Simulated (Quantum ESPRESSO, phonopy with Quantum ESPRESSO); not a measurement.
# Rock-salt GdP: heat capacity, zero-point energy and entropy from moments of the phonon spectrum

## Problem

Gadolinium phosphide in the rock-salt structure has two atoms in the primitive cell and hence six phonon branches. Anyone who tabulates free energies or heat budgets for such compounds would like to replace the whole spectrum by one or two numbers. The question is what this costs in three quantities that weight the spectrum differently.

| quantity | symbol | value | unit | origin |
| --- | --- | --- | --- | --- |
| Debye temperature that reproduces the mean square frequency of the computed spectrum | Θ_2 | 374.0 | K | computed [1] |
| geometric mean frequency of the spectrum | ν~_log | 167.5 | cm⁻¹ | computed [1] |
| temperature for the heat capacity | T | 150 | K | chosen condition |
| temperature for the entropy | T' | 400 | K | chosen condition |
| arithmetic mean frequency of the spectrum | ⟨ν~⟩ | 185.6 | cm⁻¹ | computed [1] |
| highest frequency of the spectrum | ν~_max | 307.8 | cm⁻¹ | computed [1] |

[1] Computed: Quantum ESPRESSO runs, post-processed by phonopy 4.10.0, DFT PBEsol, scalar-relativistic, plane waves, PseudoDojo norm-conserving, 4f in core pseudopotentials.

Constants: R = 8.3145 J/(mol K); k_B = 8.6173×10⁻⁵ eV/K; hc/k_B = 1.4388 K per cm⁻¹.

The moments come from a computed spectrum obtained with these settings:

The runs behind the computed values (settings):

| task | program | k mesh | q mesh or supercell | cutoff | occupations | volume an atom (Å³) |
| --- | --- | --- | --- | --- | --- | --- |
| phonons by finite displacements | phonopy with Quantum ESPRESSO | 5×5×5 | 2×2×2 | 44 Ry | mv 0.02 Ry | 22.500 |

1. Find the heat capacity at 150 K from a Debye and from an Einstein model, both with the mean square frequency of the spectrum.
2. Find the zero-point energy an atom from the same Debye model.
3. Find the entropy at 400 K from the high-temperature series, and the Debye temperature that would give the same entropy in the high-temperature limit.
4. Compare the results with the sum over the full harmonic spectrum, and trace the misses to the shape of the spectrum.

## Heat capacity at 150 K

A harmonic mode holds the thermal energy ħω/(eˣ − 1), with x = ħω/k_BT. Its derivative with respect to temperature is

C = k_B x²eˣ/(eˣ − 1)²

The Debye model replaces the true spectrum by g(ω) = 3ω²/ω_D³ up to a cut-off ω_D. This shape has ⟨ω²⟩ = (3/5)ω_D² and ⟨ω⟩ = (3/4)ω_D. Averaging C over it gives, for a mole of atoms,

C_D = 9R I/x_D³, with I = ∫₀^(x_D) t⁴eᵗ/(eᵗ − 1)² dt

The upper limit is

x_D = Θ₂/T = 374.0 K / 150 K = 2.493

The integrand is tabulated at nine even points:

Integrand t⁴eᵗ/(eᵗ − 1)² at 9 even points from 0 to the upper limit (arithmetic):

| t | integrand | Simpson weight |
| --- | --- | --- |
| 0 | 0 | 1 |
| 0.3116 | 0.09633 | 4 |
| 0.6232 | 0.3761 | 2 |
| 0.9349 | 0.8130 | 4 |
| 1.246 | 1.367 | 2 |
| 1.558 | 1.991 | 4 |
| 1.870 | 2.634 | 2 |
| 2.181 | 3.248 | 4 |
| 2.493 | 3.794 | 1 |

Simpson's rule multiplies each value by its weight, adds the products and multiplies the sum by a third of the step, 0.3116/3. The result is I = 3.858, so that

C_D = 9 × 8.3145 J/(mol K) × 3.858 / 2.493³ = 18.63 J/(mol K)

The Einstein model puts all modes at one frequency. To keep the same ⟨ω²⟩ it needs

x_E = √(3/5) x_D = √0.6 × 2.493 = 1.931

With e^1.931 = 6.896 and (6.896 − 1)² = 34.77,

C_E = 3R x_E² e^(x_E)/(e^(x_E) − 1)²

C_E = 3 × 8.3145 J/(mol K) × 1.931² × 6.896 / 34.77 = 18.45 J/(mol K)

Both values lie below the classical limit 3R, about 25 J/(mol K), as they must.

## Zero-point energy

Each of the three modes an atom contributes ħω/2, so the zero-point energy is (3/2)ħ⟨ω⟩ for any harmonic spectrum. The approximation enters when ⟨ω⟩ is taken from the Debye shape:

Z = (9/8) k_BΘ₂

Z = (9/8) × 8.6173×10⁻⁵ eV/K × 374.0 K × 10³ meV/eV = 36.26 meV

## Entropy at 400 K

For small x the mode formula expands to C/k_B = 1 − x²/12 + x⁴/240 − …. Integrating C/T, with the classical oscillator fixing the constant, gives for any spectrum

S = 3R[1 + ln(k_BT′/ħω_log) + ⟨x²⟩/24 − ⟨x⁴⟩/960 + …]

The series is cut after ⟨x²⟩/24, where ⟨x²⟩ = 0.6 (Θ₂/T′)²:

⟨x²⟩/24 = 0.6 × (374.0/400)²/24 = 0.02186

S = 3 × 8.3145 J/(mol K) × [1 + ln(400/(1.4388 × 167.5)) + 0.02186] = 38.13 J/(mol K)

This estimate uses two moments, ω_log and ⟨ω²⟩, and is therefore not a one-parameter model. For a Debye spectrum ⟨ln ω⟩ = ln ω_D − 1/3, so the Debye temperature with the right logarithmic mean, and hence the right entropy in the high-temperature limit, is

Θ₀ = e^(1/3) (hc/k_B) ν̃_log = e^(1/3) × 1.4388 K cm × 167.5 cm⁻¹ = 336.3 K

## The shape of the spectrum

The Debye cut-off that belongs to Θ₂ is

ν̃_D = Θ₂/(hc/k_B) = 374.0 K / 1.4388 K cm = 259.9 cm⁻¹

The computed spectrum reaches higher, to 307.8 cm⁻¹, yet its mean frequency is lower: ⟨ν̃⟩/ν̃_D = 185.6/259.9 = 0.714, where the Debye shape has 0.75. Likewise Θ₂/Θ₀ = 374.0/336.3 = 1.112, where a Debye spectrum would give 1. The true spectrum is thus more spread out than the Debye shape with the same mean square.

The masses are behind this. Gadolinium is about five times as heavy as phosphorus, and the full calculation shows low acoustic modes carried mainly by Gd and high optical modes carried mainly by P, with an empty gap between them.

## Comparison with the full harmonic sum

| quantity | estimate | reference | unit | estimate less reference |
| --- | --- | --- | --- | --- |
| Debye heat capacity at 150 K, against the sum over the full harmonic spectrum | 18.63 | 18.92 (a) | J/(mol K) | −0.29 (−1.5 %) |
| Einstein heat capacity at 150 K, against the sum over the full harmonic spectrum | 18.45 | 18.92 (a) | J/(mol K) | −0.47 (−2.5 %) |
| zero-point energy an atom, against the sum over the full harmonic spectrum | 36.26 | 34.51 (a) | meV | +1.8 (+5.1 %) |
| entropy at 400 K, against the sum over the full harmonic spectrum | 38.13 | 38.12 (a) | J/(mol K) | +0.010 (+0.0 %) |

(a) Full calculation, as in [1].

The reference is a calculation that uses the same computed spectrum as the moments. The comparison therefore tests the replacement of the spectrum by its moments, and not the density functional.

**Heat capacity.** The Debye value is 1.5 % low and the Einstein value 2.5 % low. The order follows from the spread of the spectrum. The mode formula can be written as a product over n = 1, 2, 3, …:

C/k_B = [(x/2)/sinh(x/2)]² = ∏ₙ [1 + x²/(4π²n²)]⁻²

The logarithm of every factor is a convex function of x², so C is convex in x² too. At fixed ⟨ω²⟩ an Einstein spectrum, which has no spread, therefore gives the lowest possible heat capacity. The Debye spectrum has some spread and lies higher. The true spectrum is spread more widely still, and the full sum lies higher again.

**Zero-point energy.** The estimate is 5.1 % high, and here the cause is shown: the exact result needs only ⟨ω⟩, and the Debye shape overstates it by the ratio 0.75 to 0.714. If the mean frequency is known, (3/2)ħ⟨ω⟩ should be used directly.

**Entropy.** The estimate is only 0.01 J/(mol K) high. This was to be expected, because the two moments already hold nearly the whole answer at 400 K; the first omitted term is negative and has about this size. A true one-parameter Debye model with Θ₂ would do worse. It has the same ⟨x²⟩ but the wrong logarithm, and falls short by 3R ln(Θ₂/Θ₀), roughly 7 % of the entropy.

One parameter, Θ₂, thus serves well for the heat capacity at 150 K, moderately for the zero-point energy and least well for the entropy, which needs its own logarithmic moment.

## From the model to a measurement

Frequencies from this kind of calculation are commonly uncertain by a few percent. Since dI/dx_D is the last integrand in the table, C_D varies as Θ₂ to the power x_D × 3.794/I − 3, about −0.55. A 3 % error in all frequencies then shifts the heat capacity by about 1.6 %, roughly as much as the Debye shape does. It shifts the zero-point energy by 3 % and the entropy by about 2 %.

A measured entropy also contains the Gd spins, which are absent here because the 4f electrons are held in the core. Seven parallel 4f spins have eight orientations, which adds R ln 8 a mole of Gd in the paramagnetic state, or roughly 9 J/(mol K) a mole of atoms.

## Range of validity

- **High temperature.** Θ₂ fixes the first quantum correction to C exactly, so the error of both heat-capacity models dies away as T⁻⁴. What takes over is thermal expansion and anharmonicity, which a measured C_P includes and a harmonic model at fixed volume does not.
- **Entropy series.** The first omitted term grows sixteenfold when the temperature is halved. The series diverges once x reaches 2π for the highest mode, at about 70 K; below that the full sum over modes is needed.
- **Low temperature.** Well below 150 K the low-lying acoustic modes decide the heat capacity, and Θ₂ no longer describes them. The Einstein value falls exponentially, while the lattice follows a T³ law set by the sound velocities. In GdP the conduction electrons and the antiferromagnetic ordering of the Gd spins then add their own parts.
- **Zero-point energy.** The relation to ⟨ω⟩ holds as long as the modes are harmonic; the factor 9/8 holds only for the Debye shape.

Wall times in the study that this comes from, which may hold more runs than are used here (Quantum ESPRESSO's pw.x, PBEsol, GdP, cutoff 44 Ry), on shared hosts:

| run | atoms | k-mesh | supercell | hardware | runs | wall time |
| --- | --- | --- | --- | --- | --- | --- |
| SCF | 2 | 6×6×6 | – | 4 MPI ranks of Arm Neoverse V1 | 1 | 2.8 s |
| cell relaxation | 2 | 10×10×10 | – | 4 MPI ranks of Arm Neoverse V1 | 1 | 35 s |
| SCF | 2 | 10×10×10 | – | 4 MPI ranks of Arm Neoverse V1 | 1 | 6.2 s |
| SCF | 16 in the unit cell | 5×5×5 | 2×2×2 | 1 thread of Arm Neoverse V1 | 2 | 21 min each |

[Starting structures of one or more of these runs were taken from the Materials Project.]

[This study's Quantum ESPRESSO runs used version 7.5.]
